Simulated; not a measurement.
# TePb: converging an optical spectrum

Which mesh, basis and number of bands does the spectrum of TePb need?

Calculated with an electronic-structure code; DFT, PBE, plane-wave PAW, default files, scalar-relativistic, independent-particle optical response without local fields.

In doubt: the program warns that the response may not be converged on this k-mesh (in some of the runs), which bears on dielectric and field responses.

### 1. The structure

It takes space group Fm-3m (No. 225, cubic). The conventional cell has a = 6.462 Å, b = 6.462 Å, c = 6.462 Å, α = 90.00°, β = 90.00°, γ = 90.00°. Nearest to Pb lie 6 Te at 3.23 Å. Nearest to Te lie 6 Pb at 3.23 Å. Farther neighbours and most contacts between anions are not listed.

### 2. Ground state and bands

The self-consistent density comes first; it also tells whether there is a gap, which decides the occupations and the need for a Drude term.

input.yaml reads:

```yaml
crystal:
  lattice:
    - [0.0, 3.231, 3.231]
    - [3.231, 0.0, 3.231]
    - [3.231, 3.231, 0.0]
  atoms:
    - { symbol: Pb, position: [0.0, 0.0, 0.0] }
    - { symbol: Te, position: [0.5, 0.5, 0.5] }
kpoints:
  mp_grid: { grid: [6, 6, 6] }
  band_path:
    path:
      - [[0.0, 0.0, 0.0], [0.5, 0.0, 0.5], [0.5, 0.25, 0.75], [0.375, 0.375, 0.75], [0.0, 0.0, 0.0], [0.5, 0.5, 0.5], [0.625, 0.25, 0.625], [0.5, 0.25, 0.75], [0.5, 0.5, 0.5], [0.375, 0.375, 0.75]]
      - [[0.625, 0.25, 0.625], [0.5, 0.0, 0.5]]
    npoints: 5
scf:
  occupations: { method: fermi_dirac, width: 0.05 }
  n_extra_bands: 6
hamiltonian:
  xc: pbe
  pseudopotentials: { kind: paw }
output:
  forces: true
  stress: true
  populations: true
  write_bands: true
```

On the command line:

```bash
$ dft run input.yaml --threads 4 --pin off --max-ram 8192MiB --backend cpu --events-out ev --progress --plain --runs-dir out
```

Output:

```text
[...]
Crystal: 2 atoms, lattice volume = 67.459 Å³
Basis set: ecut = 420 eV, 1363 PW (Γ), exchange–correlation on 64×64×64 points (8 copies of the dense FFT grid, shifted against one another)
Bands: 21, of which v1, the nominal top of the filled ones, is band 15 counted from 1 (14 counted from 0)
[...]
Space group: Fm-3m (ITA 225), of the structure as read, at distance tolerance 4.1e-5 Å
k-points: 16 of 216
[...]
preconditioner: auto → none  [insulator: Δε(μ)=0.728 eV  Ē_g=16.303 eV  σ=0.050 eV  W_gap=1.00  n_scr=14 (ndim 8)  ℏωp=20.2 eV  f_vac=0.014  D(μ)=0.00/eV (n_scr^D=0)  ε∞_Penn≈2.5]
[...]
SCF 1 converged in 7 iterations: F = -18887.165169 eV  dr2 = 8.55e-9
[...]
SCF converged after 7 iterations
Free energy (F): -18887.165169 eV
[...]
Fermi energy:    9.071939 eV
[...]
```

It took 0.89 s on 4 threads of Arm Neoverse V2, shared host; peak memory 0.35 GiB; 3 s of CPU time.

There is a gap, 0.73 eV on the path, so no carriers' term is needed. The cell is left with a pressure of 2.1 GPa, as it stands unrelaxed at this level.

### 3. Spectrum

The spectrum is a sum over vertical transitions between filled and empty bands at the fixed density, so many empty bands are needed.

input.yaml, the sections that differ from step 2:

```yaml
kpoints:
  mp_grid: { grid: [6, 6, 6] }
scf:
  occupations: { method: fixed }
output:
  optics:
    e_range: [0, 15]
    de: 0.05
    sigma: 0.15
    nscf_kmesh: { grid: [10, 10, 10] }
    bands: { spectra_wanted_up_to: 15 }
# crystal, hamiltonian: as in step 2
```

Output:

```text
[...]
Crystal: 2 atoms, lattice volume = 67.459 Å³
Basis set: ecut = 420 eV, 1363 PW (Γ)
Bands: 19, of which v1, the nominal top of the filled ones, is band 15 counted from 1 (14 counted from 0)
[...]
k-points: 16 of 216
[...]
SCF 1 converged in 9 iterations: F = -18887.165171 eV  dr2 = 2.89e-13
[...]
SCF converged after 9 iterations
Free energy (F): -18887.165171 eV
[...]
Fermi energy:    8.705625 eV
[...]
(head of the table of spectra)
# eps_inf(xx yy zz) = 29.343721 29.343721 29.343721
# eps_inf_bands = all
# eps_inf_summed_bands(xx yy zz) = 29.231939 29.231939 29.231939
# eps_inf_completed(xx yy zz) = 29.343721 29.343721 29.343721
# k_sum = mesh_cells
# eps2_relative_error = 0.0087
# eps_inf_relative_error = 0.0037
# f_sum_n_eff(xx yy zz) = 19.167253 19.167253 19.167253 of n_electrons = 30.000000
# f_sum_n_eff_momentum_only(xx yy zz) = 11.413487 11.413487 11.413487
# n_bands = 40
# n_bands_set_by = photon_energy
# valid_up_to_ev = 22.491276
# evaluated_top_ev = 62.600000
# all_electron_strengths = true
# band_completion = completed
# lanczos_steps = 8
# wanted_up_to_ev = 15.000000
# change_inside_cells = 0.0008 (estimated)
```

Wall time 8.9 s (4 threads); peak memory 0.76 GiB.

Table of Im ε, any direction by photon energy; read off at these points:

```
photon energy (eV)  Im ε, any direction
              0.50              0.00325
              1.00                 1.83
              1.50                 27.7
              1.90                 93.2
              2.00                 88.2
              2.50                 29.8
              3.00                 12.0
              3.50                 6.00
              4.00                 3.42
              4.50                 2.27
              5.00                 1.75
              5.50                 2.95
              6.00                 4.60
              6.50                 5.02
              7.00                 5.00
              7.50                 3.16
              8.00                 2.12
              8.50                 1.78
              9.00                 1.64
              9.50                 1.86
             10.00                 1.53
             10.50                 1.16
             11.00                0.947
             11.50                0.766
             12.00                0.712
             12.50                0.626
             13.00                0.541
             13.50                0.470
             14.00                0.386
             14.50                0.330
             15.00                0.345
```

The Im ε, any direction has its highest peak at 1.9 eV. 

### 4. K-mesh of the sum at mesh points

A plain sum over mesh points converges slowly, because sharp features of the joint density of states are sampled at few places.

Changes to input.yaml since step 3:

```diff
@@ -20,3 +20,4 @@
     sigma: 0.15
-    nscf_kmesh: { grid: [10, 10, 10] }
+    nscf_kmesh: { grid: [4, 4, 4] }
+    kdotp_interpolation: "off"
     bands: { spectra_wanted_up_to: 15 }
```

The other runs of the series differ from it in this setting alone.

```
k-mesh of the sum at mesh points  electronic dielectric constant ε∞, mean over x, y and z (by symmetry where fewer were run)  against the last (%)  curve against the last (%)   time  memory (GiB)
                           4×4×4                                                                                          42                +43.13                        66.8  1.9 s          0.32
                           5×5×5                                                                                        29.4                 +0.18                        42.4  2.1 s          0.34
                           7×7×7                                                                                       28.46                 -3.00                        30.1  2.7 s          0.36
                           9×9×9                                                                                       28.84                 -1.72                        17.3  3.7 s          0.41
                        12×12×12                                                                                       29.37                 +0.08                        16.3    6 s          0.51
                        16×16×16                                                                                       29.34                 +0.00                         0.0   11 s          0.71
```

The curve's departure is the area between Im ε of a run and of the last, over the area under the last, as far as both reach. Times are for 4 threads of Arm Neoverse V2, shared host.

The Im ε has structure finer than the step of the table below, so its rows give means over 0.5 eV, whole bins alone (the curve runs from 0 to 15 eV). Peaks (eV: height): 4×4×4 0.75: 16.1, 1.25: 108, 1.60: 54.2, 2.10: 83.4, 2.80: 31.5; 9×9×9 1.90: 104; 16×16×16 1.85: 94.5.

The runs together. The Im ε by photon energy; means over each step:

| photon energy (eV) | 4×4×4 | 9×9×9 | 16×16×16 |
| --- | --- | --- | --- |
| 0.5 | 4.98 | 0.0434 | 0.0808 |
| 1.0 | 28.9 | 2.01 | 2.69 |
| 1.5 | 58.8 | 28.1 | 32.9 |
| 2.0 | 53.8 | 78.2 | 76.7 |
| 2.5 | 32.7 | 36.9 | 33.3 |
| 3.0 | 16.9 | 9.16 | 11.9 |
| 3.5 | 7.29 | 7.17 | 6.20 |
| 4.0 | 2.94 | 3.25 | 3.33 |
| 4.5 | 0.0296 | 2.50 | 2.29 |
| 5.0 | 1.35 | 1.58 | 1.85 |
| 5.5 | 4.44 | 2.77 | 2.86 |
| 6.0 | 3.66 | 4.72 | 4.31 |
| 6.5 | 3.33 | 4.35 | 4.92 |
| 7.0 | 5.95 | 5.37 | 4.94 |
| 7.5 | 3.87 | 3.11 | 3.24 |
| 8.0 | 3.18 | 2.10 | 2.10 |
| 8.5 | 0.666 | 1.76 | 1.78 |
| 9.0 | 1.12 | 1.96 | 1.71 |
| 9.5 | 2.54 | 1.49 | 1.84 |
| 10.0 | 1.30 | 1.70 | 1.53 |
| 10.5 | 1.41 | 1.13 | 1.15 |
| 11.0 | 0.542 | 0.981 | 0.977 |
| 11.5 | 0.782 | 0.696 | 0.792 |
| 12.0 | 0.448 | 0.826 | 0.666 |
| 12.5 | 1.05 | 0.563 | 0.636 |
| 13.0 | 0.652 | 0.502 | 0.559 |
| 13.5 | 0.328 | 0.542 | 0.447 |
| 14.0 | 0.345 | 0.331 | 0.388 |
| 14.5 | 0.169 | 0.370 | 0.355 |

From 12×12×12 on, the result stays within 1 % of the last run, at 55 % of its time. The series swings rather than settles, so this agreement can be chance. The curve still moves by 16 % between the last two runs.

### 5. K-mesh with k·p interpolation

Interpolation inside the mesh's cells should converge on much coarser meshes.

Changes to input.yaml since step 4:

```diff
@@ -21,3 +21,2 @@
     nscf_kmesh: { grid: [4, 4, 4] }
-    kdotp_interpolation: "off"
     bands: { spectra_wanted_up_to: 15 }
```

The other runs of the series differ from it in this setting alone.

```
k-mesh with k·p interpolation  electronic dielectric constant ε∞, mean over x, y and z (by symmetry where fewer were run)  against the last (%)  main peak (eV)  curve against the last (%)   time  memory (GiB)
                        4×4×4                                                                                       29.35                 +0.01            1.92                         0.1  6.5 s          0.53
                        6×6×6                                                                                       29.35                 +0.02            1.91                         0.1  9.5 s          0.59
                        8×8×8                                                                                       29.35                 +0.02            1.91                         0.1   19 s          0.68
                     10×10×10                                                                                       29.34                 -0.01            1.92                         0.1  8.9 s          0.76
                     14×14×14                                                                                       29.35                 +0.00            1.91                         0.0   17 s           1.1
```

Times are for 4 threads of Arm Neoverse V2, shared host.

The runs together. The Im ε by photon energy; read off at these points:

```
photon energy (eV)    4×4×4    8×8×8  14×14×14
              0.50  0.00311  0.00303   0.00305
              1.00     1.82     1.82      1.83
              1.50     27.7     27.7      27.7
              1.90     93.4     93.5      93.4
              2.00     88.4     88.4      88.3
              2.50     29.8     29.7      29.7
              3.00     12.0     12.0      12.0
              3.50     5.99     5.98      5.98
              4.00     3.42     3.41      3.42
              4.50     2.27     2.27      2.27
              5.00     1.75     1.75      1.75
              5.50     2.95     2.95      2.95
              6.00     4.60     4.59      4.59
              6.50     5.02     5.02      5.02
              7.00     5.01     5.01      5.00
              7.50     3.16     3.16      3.16
              8.00     2.12     2.12      2.12
              8.50     1.78     1.78      1.78
              9.00     1.64     1.64      1.64
              9.50     1.86     1.86      1.86
             10.00     1.53     1.53      1.53
             10.50     1.16     1.16      1.16
             11.00    0.948    0.947     0.947
             11.50    0.767    0.766     0.766
             12.00    0.712    0.712     0.712
             12.50    0.627    0.627     0.627
             13.00    0.542    0.542     0.541
             13.50    0.469    0.470     0.470
             14.00    0.388    0.387     0.386
             14.50    0.329    0.329     0.329
             15.00    0.345    0.345     0.345
```

Even the cheapest run, 4×4×4, lies within 1 % of the last. The whole curve is within 5 % from 4×4×4 on.

### 6. Number of bands

Each empty band adds transitions at higher energy and a little to the static response.

Changes to input.yaml since step 5:

```diff
@@ -20,3 +20,3 @@
     sigma: 0.15
-    nscf_kmesh: { grid: [4, 4, 4] }
-    bands: { spectra_wanted_up_to: 15 }
+    nscf_kmesh: { grid: [10, 10, 10] }
+    bands: { spectra_wanted_up_to: 6 }
```

The other runs of the series differ from it in this setting alone.

| number of bands | ε∞ from the summed bands alone | against the last (%) | main peak (eV) | time | memory (GiB) |
| --- | --- | --- | --- | --- | --- |
| 25 bands | 29.13 | -0.70 | 1.92 | 6.9 s | 0.62 |
| 31 bands | 29.18 | -0.53 | 1.92 | 7.8 s | 0.7 |
| 40 bands | 29.23 | -0.35 | 1.92 | 8.9 s | 0.76 |
| 60 bands | 29.3 | -0.10 | 1.92 | 11 s | 0.86 |
| 85 bands | 29.33 | +0.00 | 1.92 | 15 s | 1.1 |

Times are for 4 threads of Arm Neoverse V2, shared host.

The runs together. The Im ε, 25 bands = 40 bands = 85 bands by photon energy; read off at these points:

| photon energy (eV) | Im ε, 25 bands = 40 bands = 85 bands |
| --- | --- |
| 0.40 | 1.7e-4 |
| 0.60 | 0.0288 |
| 0.80 | 0.405 |
| 1.00 | 1.82 |
| 1.20 | 6.12 |
| 1.40 | 17.8 |
| 1.60 | 42.5 |
| 1.80 | 83.2 |
| 1.90 | 93.2 |
| 2.00 | 88.2 |
| 2.20 | 57.3 |
| 2.40 | 36.6 |
| 2.60 | 24.3 |
| 2.80 | 16.8 |
| 3.00 | 12.0 |
| 3.20 | 8.95 |
| 3.40 | 6.82 |
| 3.60 | 5.30 |
| 3.80 | 4.22 |
| 4.00 | 3.42 |
| 4.20 | 2.86 |
| 4.40 | 2.47 |
| 4.60 | 2.09 |
| 4.80 | 1.84 |
| 5.00 | 1.75 |
| 5.20 | 1.94 |
| 5.40 | 2.69 |
| 5.60 | 3.02 |
| 5.80 | 3.37 |
| 6.00 | 4.60 |
| 6.20 | 4.88 |
| 6.40 | 4.32 |
| 6.60 | 5.51 |
| 6.80 | 5.32 |
| 7.00 | 5.00 |
| 7.20 | 4.36 |
| 7.40 | 3.51 |
| 7.60 | 2.88 |
| 7.80 | 2.44 |

Even the cheapest run, 25 bands, lies within 1 % of the last. With the program's estimate for the higher bands added, the runs give 29.34 to 29.35, so the estimate removes most of this error.

### 7. Basis size

The basis has to describe filled and empty states alike.

Changes to input.yaml since step 6:

```diff
@@ -15,2 +15,4 @@
   pseudopotentials: { kind: paw }
+basis:
+  ecutwfc: 230.0
 output:
@@ -21,2 +23,2 @@
     nscf_kmesh: { grid: [10, 10, 10] }
-    bands: { spectra_wanted_up_to: 6 }
+    bands: { spectra_wanted_up_to: 15 }
```

The other runs of the series differ from it in this setting alone.

```
basis size  electronic dielectric constant ε∞, mean over x, y and z (by symmetry where fewer were run)  against the last (%)  main peak (eV)  curve against the last (%)   time  memory (GiB)
    230 eV                                                                                       27.08                 -7.73            1.99                        12.9   11 s          0.66
    290 eV                                                                                       29.16                 -0.63            1.92                         1.0  5.9 s          0.67
    360 eV                                                                                       29.35                 +0.01            1.91                         0.0  7.3 s          0.73
    420 eV                                                                                       29.34                 +0.00            1.92                         0.0  8.9 s          0.76
    520 eV                                                                                       29.34                 +0.00            1.92                         0.0   11 s          0.81
    670 eV                                                                                       29.34                 +0.00            1.92                         0.0   14 s          0.88
```

Times are for 4 threads of Arm Neoverse V2, shared host.

From 290 eV on, the result stays within 1 % of the last run, at 42 % of its time. The whole curve is within 5 % from 290 eV on.

### 8. K-mesh of the static perturbation run

This series holds local fields and the functional's kernel, unlike the sums above. Perturbation theory needs no empty bands, but the field response converges with the mesh more slowly than the energy.

input.yaml, the sections that differ from step 7:

```yaml
kpoints:
  mp_grid: { grid: [4, 4, 4] }
dielectric:
  field_mesh: kpoints
# crystal, scf, hamiltonian: as in step 7
# basis: removed
# output: removed
```

The other runs of the series differ from it in this setting alone.

| k-mesh of the static perturbation run | electronic dielectric constant ε∞, mean over x, y and z (by symmetry where fewer were run) | against the last (%) | time | memory (GiB) |
| --- | --- | --- | --- | --- |
| 4×4×4 | 22.66 | -14.61 | 1.8 s | 0.39 |
| 5×5×5 | 24.33 | -8.29 | 2.3 s | 0.41 |
| 6×6×6 | 25.25 | -4.86 | 3.4 s | 0.46 |
| 8×8×8 | 26.53 | +0.00 | 6.4 s | 0.56 |

Times are for 4 threads of Arm Neoverse V2, shared host.

The last two runs still differ by 4.9 %, so the k-mesh of the static perturbation run isn't converged to 1 % within this series.

### 9. Summary of results

```
k-mesh of the sum at mesh points      : 12×12×12 (29.37, 6 s)
k-mesh with k·p interpolation         : 4×4×4 (29.35, 6.5 s)
number of bands                       : 25 bands (29.13, 6.9 s)
basis size                            : 290 eV (29.16, 5.9 s)
k-mesh of the static perturbation run : not converged (26.53, 6.4 s)
```

What this shows: Settings that hold the static response within 1 %: k-mesh of the sum at mesh points: 12×12×12; basis size: 290 eV; number of bands (summed bands alone): 25 bands; k-mesh with k·p interpolation: 4×4×4. Not converged here: k-mesh of the static perturbation run. The static response is most sensitive to the k-mesh of the sum at mesh points, where the cheapest run is off by 43.1 %. For the whole curve within 5 %: k-mesh with k·p interpolation: 4×4×4; basis size: 290 eV. Converging each setting alone doesn't prove that they hold together. Convergence concerns the numerics only. In the base spectrum excitons and phonon-assisted transitions are missing, and so are local fields; PBE gaps are as a rule too small, which pulls the onset down and ε∞ up, while the missing spin-orbit coupling works the other way with such heavy atoms. In the base run ε includes the program's bounded estimate of what the bands above those summed add. Spin-orbit coupling is left out although heavy atoms are present.

[Logs are printed without paths, hosts, clocks, repeated set-up lines and the standing remarks that a program may print on its own settings, such as how far it seeks lower states.]

[Hosts, paths, dates, database ids (printed as entryN), source tags and the programs' standing remarks are cut or masked in the printed files.]
